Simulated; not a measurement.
# The substitutional impurity Zn_Al in Al2O3 (R-3c) at charge +1, part 2 of 2

Aim: the structure, spin and electronic states of Zn_Al in Al2O3 (R-3c) with charge +1. The model is a cell of 80 host atoms with 1 Al taken out and 1 Zn put in.

Plane-wave PAW DFT, PBEsol; relaxation and single points of a defect supercell at fixed charge in a uniform background.

So far: Set-up; Geometry, PBEsol.

### 3. Levels and charges at this geometry

Level of this step: plane-wave PAW DFT, PBEsol; single point of a charged defect supercell on the structure relaxed with PBEsol; PAW set soft_1.

Defect states can disperse in a cell of this size, so the energy is taken again at a 2×2×2 shifted mesh, on the relaxed structure. This run also reports how far each state near the gap is spread, and the spin density at the nuclei.

The sampling is now a 2×2×2 shifted mesh.

qp1_M2.point/input.yaml

```yaml
crystal:
  checkpoint: "../qp1_M2.relax.run"
  host: checkpoint
total_charge: 1
basis:
  ecutwfc: 420
  xc_grid: 2
hamiltonian:
  xc: pbesol
  pseudopotentials: { kind: paw, paw: { folder: soft_1 }, xc_functional: pbe }
kpoints:
  mp_grid: { grid: [2, 2, 2], shift: [0.5, 0.5, 0.5] }
magnetization:
  spin_polarized: true
  initial_magnetization: 2
  spin_locking: { lock_magnetization: hard }
scf:
  occupations: { method: fermi_dirac, width: 0.01 }
  max_iter: 80
output:
  forces: true
  eigenvalues: true
  charged_corrections:
    epsilon: [3.29, 3.29, 3.26]
    static_epsilon: [9.66, 9.66, 11.75]
    defect_position: [0.426023, 0.426023, 0.426023]
  eigenstates: { localisation: true }
  populations: true
  efg: {}
checkpoint:
  read: "../qp1_M2.relax.run"
  write: "../qp1_M2.point.run"
  compress: false
  write_wavefunctions: false
  write_every: 100000
```

The run is started by

```bash
> dft run input.yaml --threads 4 --pin off --max-ram 7536MiB --backend cpu --events-out ev --progress --plain --runs-dir out
```

Numbers of over 12 decimals in the logs are rounded to 6 here.

Log:

```text
[...]
crystal.checkpoint: the structure is that of <dir>, a `relax` run, at its step 6: its result, under pbesol at a charge of 1 e; 80 atoms read, 0 with a starting moment; crystal.structure_sha256 for this input is
[...]
Crystal: 80 atoms, lattice volume = 684.717 Å³
Basis set: ecut = 420 eV, 13355 PW (Γ), exchange–correlation on 144×144×144 points (8 copies of the dense FFT grid, shifted against one another)
Bands: 277, of which v1, the nominal top of the filled ones, is band 196 counted from 1 (195 counted from 0)
Symmetry: 1 space group operations
[...]
k-points: 4 of 8 (time reversal used)
[...]
Stability of the state it starts from, as read at its close in the collinear treatment: not read negative (Ritz values of 1 − χ₀K, real part plus size of imaginary part, from 1.1 to 1.2, by its mixing steps under no symmetry); [...]
Starting moments: Σ|m| = 2 μB on 80 of 80 sites; this step starts from the density that it was given
[...]
iter 1 solved again at ethr=3.21e-6 eV; its pass at ethr=3.10e-3 eV (dr2=1.26e-2 eV) is discarded
[...]
SCF iter   9: F=-46589.155260 eV  HF=-46589.155260 eV  |F-HF|=1.31e-10  |Δ(HF+E_count)|=   6.89e-9  Δρ=8.95e-7 (↑7.99e-7 ↓8.95e-7)  dr2=1.12e-8  dr2_m=1.47e-9  M=2.000 μB ∫|m|=2.167 μB  ethr=1.48e-11  ⟨swp⟩=3.2  Hψ=5002  notcnv=0
SCF 1 converged in 9 iterations: F = -46589.155260 eV  dr2 = 1.12e-8
[...]
SCF converged after 9 iterations
[...]
Magnetization: 2.0000 μB (197.0000 up, 195.0000 down)
Absolute magnetization: 2.1698 μB (∫|ρ↑−ρ↓|, with the PAW one-centre terms)
[...]
Per-site moments (μB) at R_I (Å): [(-0.00128024, 0.766691), (0.221208, 0.798814), (-0.000210494, 0.767494), [... 77 left out ...]
Free energy (F): -46589.155260 eV
[...]
Internal energy: -46589.155259 eV  (E = F + TS)
E sigma→0 (E₀):  -46589.155260 eV
Entropy (-TS):   -0.000001 eV (-0.000 meV/atom)
Fermi energy:    7.620335 (↑ 10.677049, ↓ 7.617952) eV
[...]
--- Forces (eV/Å), atoms counted from 1 ---
  atom   1  Al     0.00060352    -0.00086631    -0.02557154
  atom   2  Zn     0.00158503     0.00022847     0.00460444
  [... 15 atoms left out ...]
  atom  18  O      0.02000629     0.00560268     0.01171209
  [... 1 atom left out ...]
  atom  20  O      0.02181608     0.02267132    -0.00394095
  [... 4 atoms left out ...]
  atom  25  O     -0.00747591    -0.01975388     0.00962964
  atom  26  O      0.00738138    -0.03172607    -0.00413438
  [... 6 atoms left out ...]
  atom  33  Al     0.03124550    -0.01706974     0.07357658
  [... 13 atoms left out ...]
  atom  47  O     -0.01473180     0.01517266     0.01072152
  [... 1 atom left out ...]
  atom  49  O     -0.03038829     0.00787361    -0.00202160
  [... 13 atoms left out ...]
  atom  63  Al    -0.02959647    -0.01991322     0.07228184
  [... 17 atoms left out ...]
  max |Σ_I F_I| component: 1.37e-5 eV/Å
--- PAW observables at the nuclei: V_zz in 10²¹ V/m², potentials from the cell's mean, atoms counted from 1 ---
  atom   1  Al V_zz =    +0.838281   η = 0.0003   by run symmetry: allowed
            electrostatic potential = -1231.511460 V   contact ρ = 10081.669784 e/Å³   contact ρ_s (e/Å³): all electrons -0.064580, valence -0.065379
  atom   2  Zn V_zz =    +1.685783   η = 0.0031   by run symmetry: allowed
[...]
atom  18  O  V_zz =    +5.284617   η = 0.8077   by run symmetry: allowed
[...]
atom  20  O  V_zz =    +6.893171   η = 0.6878   by run symmetry: allowed
[...]
atom  25  O  V_zz =    +5.278709   η = 0.8091   by run symmetry: allowed
[...]
atom  26  O  V_zz =    +6.892885   η = 0.6878   by run symmetry: allowed
[...]
atom  33  Al V_zz =    -0.496960   η = 0.7990   by run symmetry: allowed
[...]
atom  47  O  V_zz =    +5.284945   η = 0.8083   by run symmetry: allowed
[...]
atom  49  O  V_zz =    +6.901130   η = 0.6874   by run symmetry: allowed
[...]
atom  63  Al V_zz =    -0.497458   η = 0.7940   by run symmetry: allowed
[...]
F Makov-Payne    = n/a  (the rows are of the electrons' constant alone; dft place-levels tells what screens the charge)
[...]
--- Band table (eV; the first three rows and the last of 8) ---
[...]
[... further k-points left out ...]
--- Löwdin populations: 80 sites ---
  site symbol       q [e]    m [muB]
     0     Al      1.7665    -0.0084
     1     Zn     10.3095     0.1338
  [... 15 atoms left out ...]
    17      O      6.7415     0.2270
  [... 1 atom left out ...]
    19      O      6.7771     0.2028
  [... 4 atoms left out ...]
    24      O      6.7418     0.2266
    25      O      6.7771     0.2028
  [... 6 atoms left out ...]
    32     Al      1.7604    -0.0070
  [... 13 atoms left out ...]
    46      O      6.7416     0.2269
  [... 1 atom left out ...]
    48      O      6.7769     0.2030
  [... 13 atoms left out ...]
    62     Al      1.7605    -0.0070
  [... 17 atoms left out ...]
  spilling = 0.007770 (of n_electrons = 392.000000)
```

It took 2.2 min on 4 threads of Arm Neoverse V2, shared host; peak memory 4.1 GiB.

In the SCF lines HF is the Harris–Foulkes energy and dr2 the Hartree energy of the density residual, in eV; the loop may stop once dr2 is under the threshold and the program's other checks hold. Hψ counts applications of the Hamiltonian.

Under PBEsol at a 2×2×2 shifted mesh the largest force component on this structure is 0.07 eV/Å.

States next to the filling edge at the first k-point, on the run's own zero (eigenstates.tsv). The participation number counts the atoms that a state is spread over, of 80; bands count from 0.

| spin | band | energy (eV) | occupation | participation | largest share on | share |
| --- | --- | --- | --- | --- | --- | --- |
| down | 189 | 7.308 | 1.00 | 49.0 | O15 | 0.03 |
| down | 190 | 7.312 | 1.00 | 34.3 | O58 | 0.06 |
| down | 191 | 7.319 | 1.00 | 43.8 | O19 | 0.04 |
| down | 192 | 7.334 | 1.00 | 49.9 | O17 | 0.03 |
| down | 193 | 7.482 | 1.00 | 47.1 | O40 | 0.04 |
| down | 194 | 7.506 | 1.00 | 51.3 | O15 | 0.03 |
| down | 195 | 7.760 | 0.00 | 15.6 | Zn2 | 0.12 |
| down | 196 | 7.829 | 0.00 | 15.3 | Zn2 | 0.11 |
| down | 197 | 13.886 | 0.00 | 76.9 | Zn2 | 0.03 |
| down | 198 | 15.345 | 0.00 | 66.7 | Zn2 | 0.05 |
| down | 199 | 16.101 | 0.00 | 14.1 | Zn2 | 0.23 |
| up | 191 | 7.283 | 1.00 | 41.1 | O15 | 0.04 |
| up | 192 | 7.293 | 1.00 | 37.4 | O17 | 0.05 |
| up | 193 | 7.311 | 1.00 | 39.6 | O40 | 0.05 |
| up | 194 | 7.415 | 1.00 | 32.9 | O59 | 0.06 |
| up | 195 | 7.489 | 1.00 | 45.8 | O20 | 0.04 |
| up | 196 | 7.495 | 1.00 | 48.7 | O19 | 0.03 |
| up | 197 | 13.851 | 0.00 | 75.0 | Zn2 | 0.04 |
| up | 198 | 15.293 | 0.00 | 57.0 | Zn2 | 0.07 |
| up | 199 | 15.986 | 0.00 | 14.4 | Zn2 | 0.23 |
| up | 200 | 16.481 | 0.00 | 66.6 | Al1 | 0.02 |
| up | 201 | 16.587 | 0.00 | 62.4 | O16 | 0.03 |

Under PBEsol at the first k-point of a 2×2×2 shifted mesh, the highest filled state is spin down, spread over 51 of 80 atoms, and the lowest empty one, 0.25 eV above it, is spin down, spread over 16 of 80 atoms.

Löwdin populations of the atoms near the centre, and their excess over far atoms of the same element, which can also hold differences between inequivalent host sites (the log counts sites from 0):

| atom | distance from the centre (Å) | electrons | excess |
| --- | --- | --- | --- |
| Zn2 | 0.04 | 10.309 | - |
| O20 | 1.95 | 6.777 | 0.013 |
| O26 | 1.96 | 6.777 | 0.013 |
| O49 | 1.96 | 6.777 | 0.013 |
| O25 | 2.04 | 6.742 | -0.022 |
| O18 | 2.05 | 6.742 | -0.022 |
| O47 | 2.05 | 6.742 | -0.022 |
| Al1 | 2.67 | 1.767 | 0.029 |

The largest moments in the atoms' spheres: Zn2 0.22, O18 0.18, O47 0.18, O25 0.18, O49 0.16, O26 0.16 μB.

Contact couplings A = (2/3) μ0 ge μB gN μN ρs / (2S h), for each element's most abundant magnetic isotope:

| atom | isotope | distance from the centre (Å) | contact spin density (e/Å³) | A (MHz) |
| --- | --- | --- | --- | --- |
| Zn2 | 67Zn | 0.04 | -1.72 | -35.6 |
| O25 | 17O | 2.04 | 0.166 | -7.4 |
| O47 | 17O | 2.05 | 0.166 | -7.4 |
| O18 | 17O | 2.05 | 0.165 | -7.4 |
| O49 | 17O | 1.96 | 0.140 | -6.3 |
| O20 | 17O | 1.95 | 0.139 | -6.3 |
| O26 | 17O | 1.96 | 0.139 | -6.3 |
| Al53 | 27Al | 2.82 | -0.0688 | -5.9 |
| Al63 | 27Al | 2.82 | -0.0687 | -5.9 |
| Al33 | 27Al | 2.82 | -0.0687 | -5.9 |

From the caveats of place-levels on the PBEsol run of this state at a 2×2×2 shifted mesh, each cut to its opening words:

- charge +1 (2 μB): it parts from the run at its places by a charge that spreads by about 1.9 Å along one vector (1.4 Å or more is wide), by its potential at epsilon [3.29, 3.29, [...]

### 4. Results

| Property | Result |
| --- | --- |
| charge | +1 |
| total moment | 2.00 μB, locked in the input |
| energy gained in the first finished relaxation of this state as set up | 2.28 eV, from the randomly displaced start |
| largest displacement from the ideal sites | 0.10 Å |
| neighbours of Zn2 | O 1.94, O 1.94, O 1.94, O 2.08, O 2.08, O 2.08 Å |
| move of Zn2 off its site | 0.04 Å |
| highest filled state at the first k-point | spin down, spread over 51 of 80 atoms |
| lowest empty state at the first k-point | 0.25 eV above it, spin down, spread over 16 of 80 atoms |
| largest moment in an atom's sphere | 0.22 μB on Zn2 |

**Reading.** At charge +1 the cell relaxes by 2.28 eV from its start (a figure that depends in part on that start) in its first finished relaxation; after the last one (PBEsol) atoms stand up to 0.10 Å from the ideal sites; at the first k-point the highest filled state is spread over 51 of 80 atoms and the lowest empty one lies 0.25 eV above it. place-levels (PBEsol) holds charge +1 at 2 μB (lowest) and 0 μB (0.11 eV over the lowest), and puts (+1/0) at 0.07 eV above the valence top, with a gap of 6.04 eV. The energy fell by 2.276 eV from the randomly displaced start; against the sites as typed, O26 ends farthest off, by 0.10 Å, once the mean shift is taken out. Against a neutral run at the same places, place-levels reads the difference in charge as wide (1.89 Å where it is widest against the cell, wide from 1.36 Å); the carrier so read can be that of either run. Under PBEsol the spin or a carrier reads as spread out; as far as it is, those hyperfine couplings shrink as the cell grows and aren't those of a centre alone. What this leaves open: PBEsol makes the gap too small and tends to spread out bound carriers.

[Logs are printed without paths, hosts, clocks, repeated set-up lines and the standing remarks that a program may print on its own settings, such as how far it seeks lower states.]

[Hosts, paths, dates, database ids (printed as entryN), source tags and the programs' standing remarks are cut or masked in the printed files.]

[A defect's name tells the site on which it was built; relaxed atoms can leave that site.]

[For some hosts the program warned that the k-mesh of the response run may be too coarse for force constants and the static dielectric constant; such warnings are not shown here.]
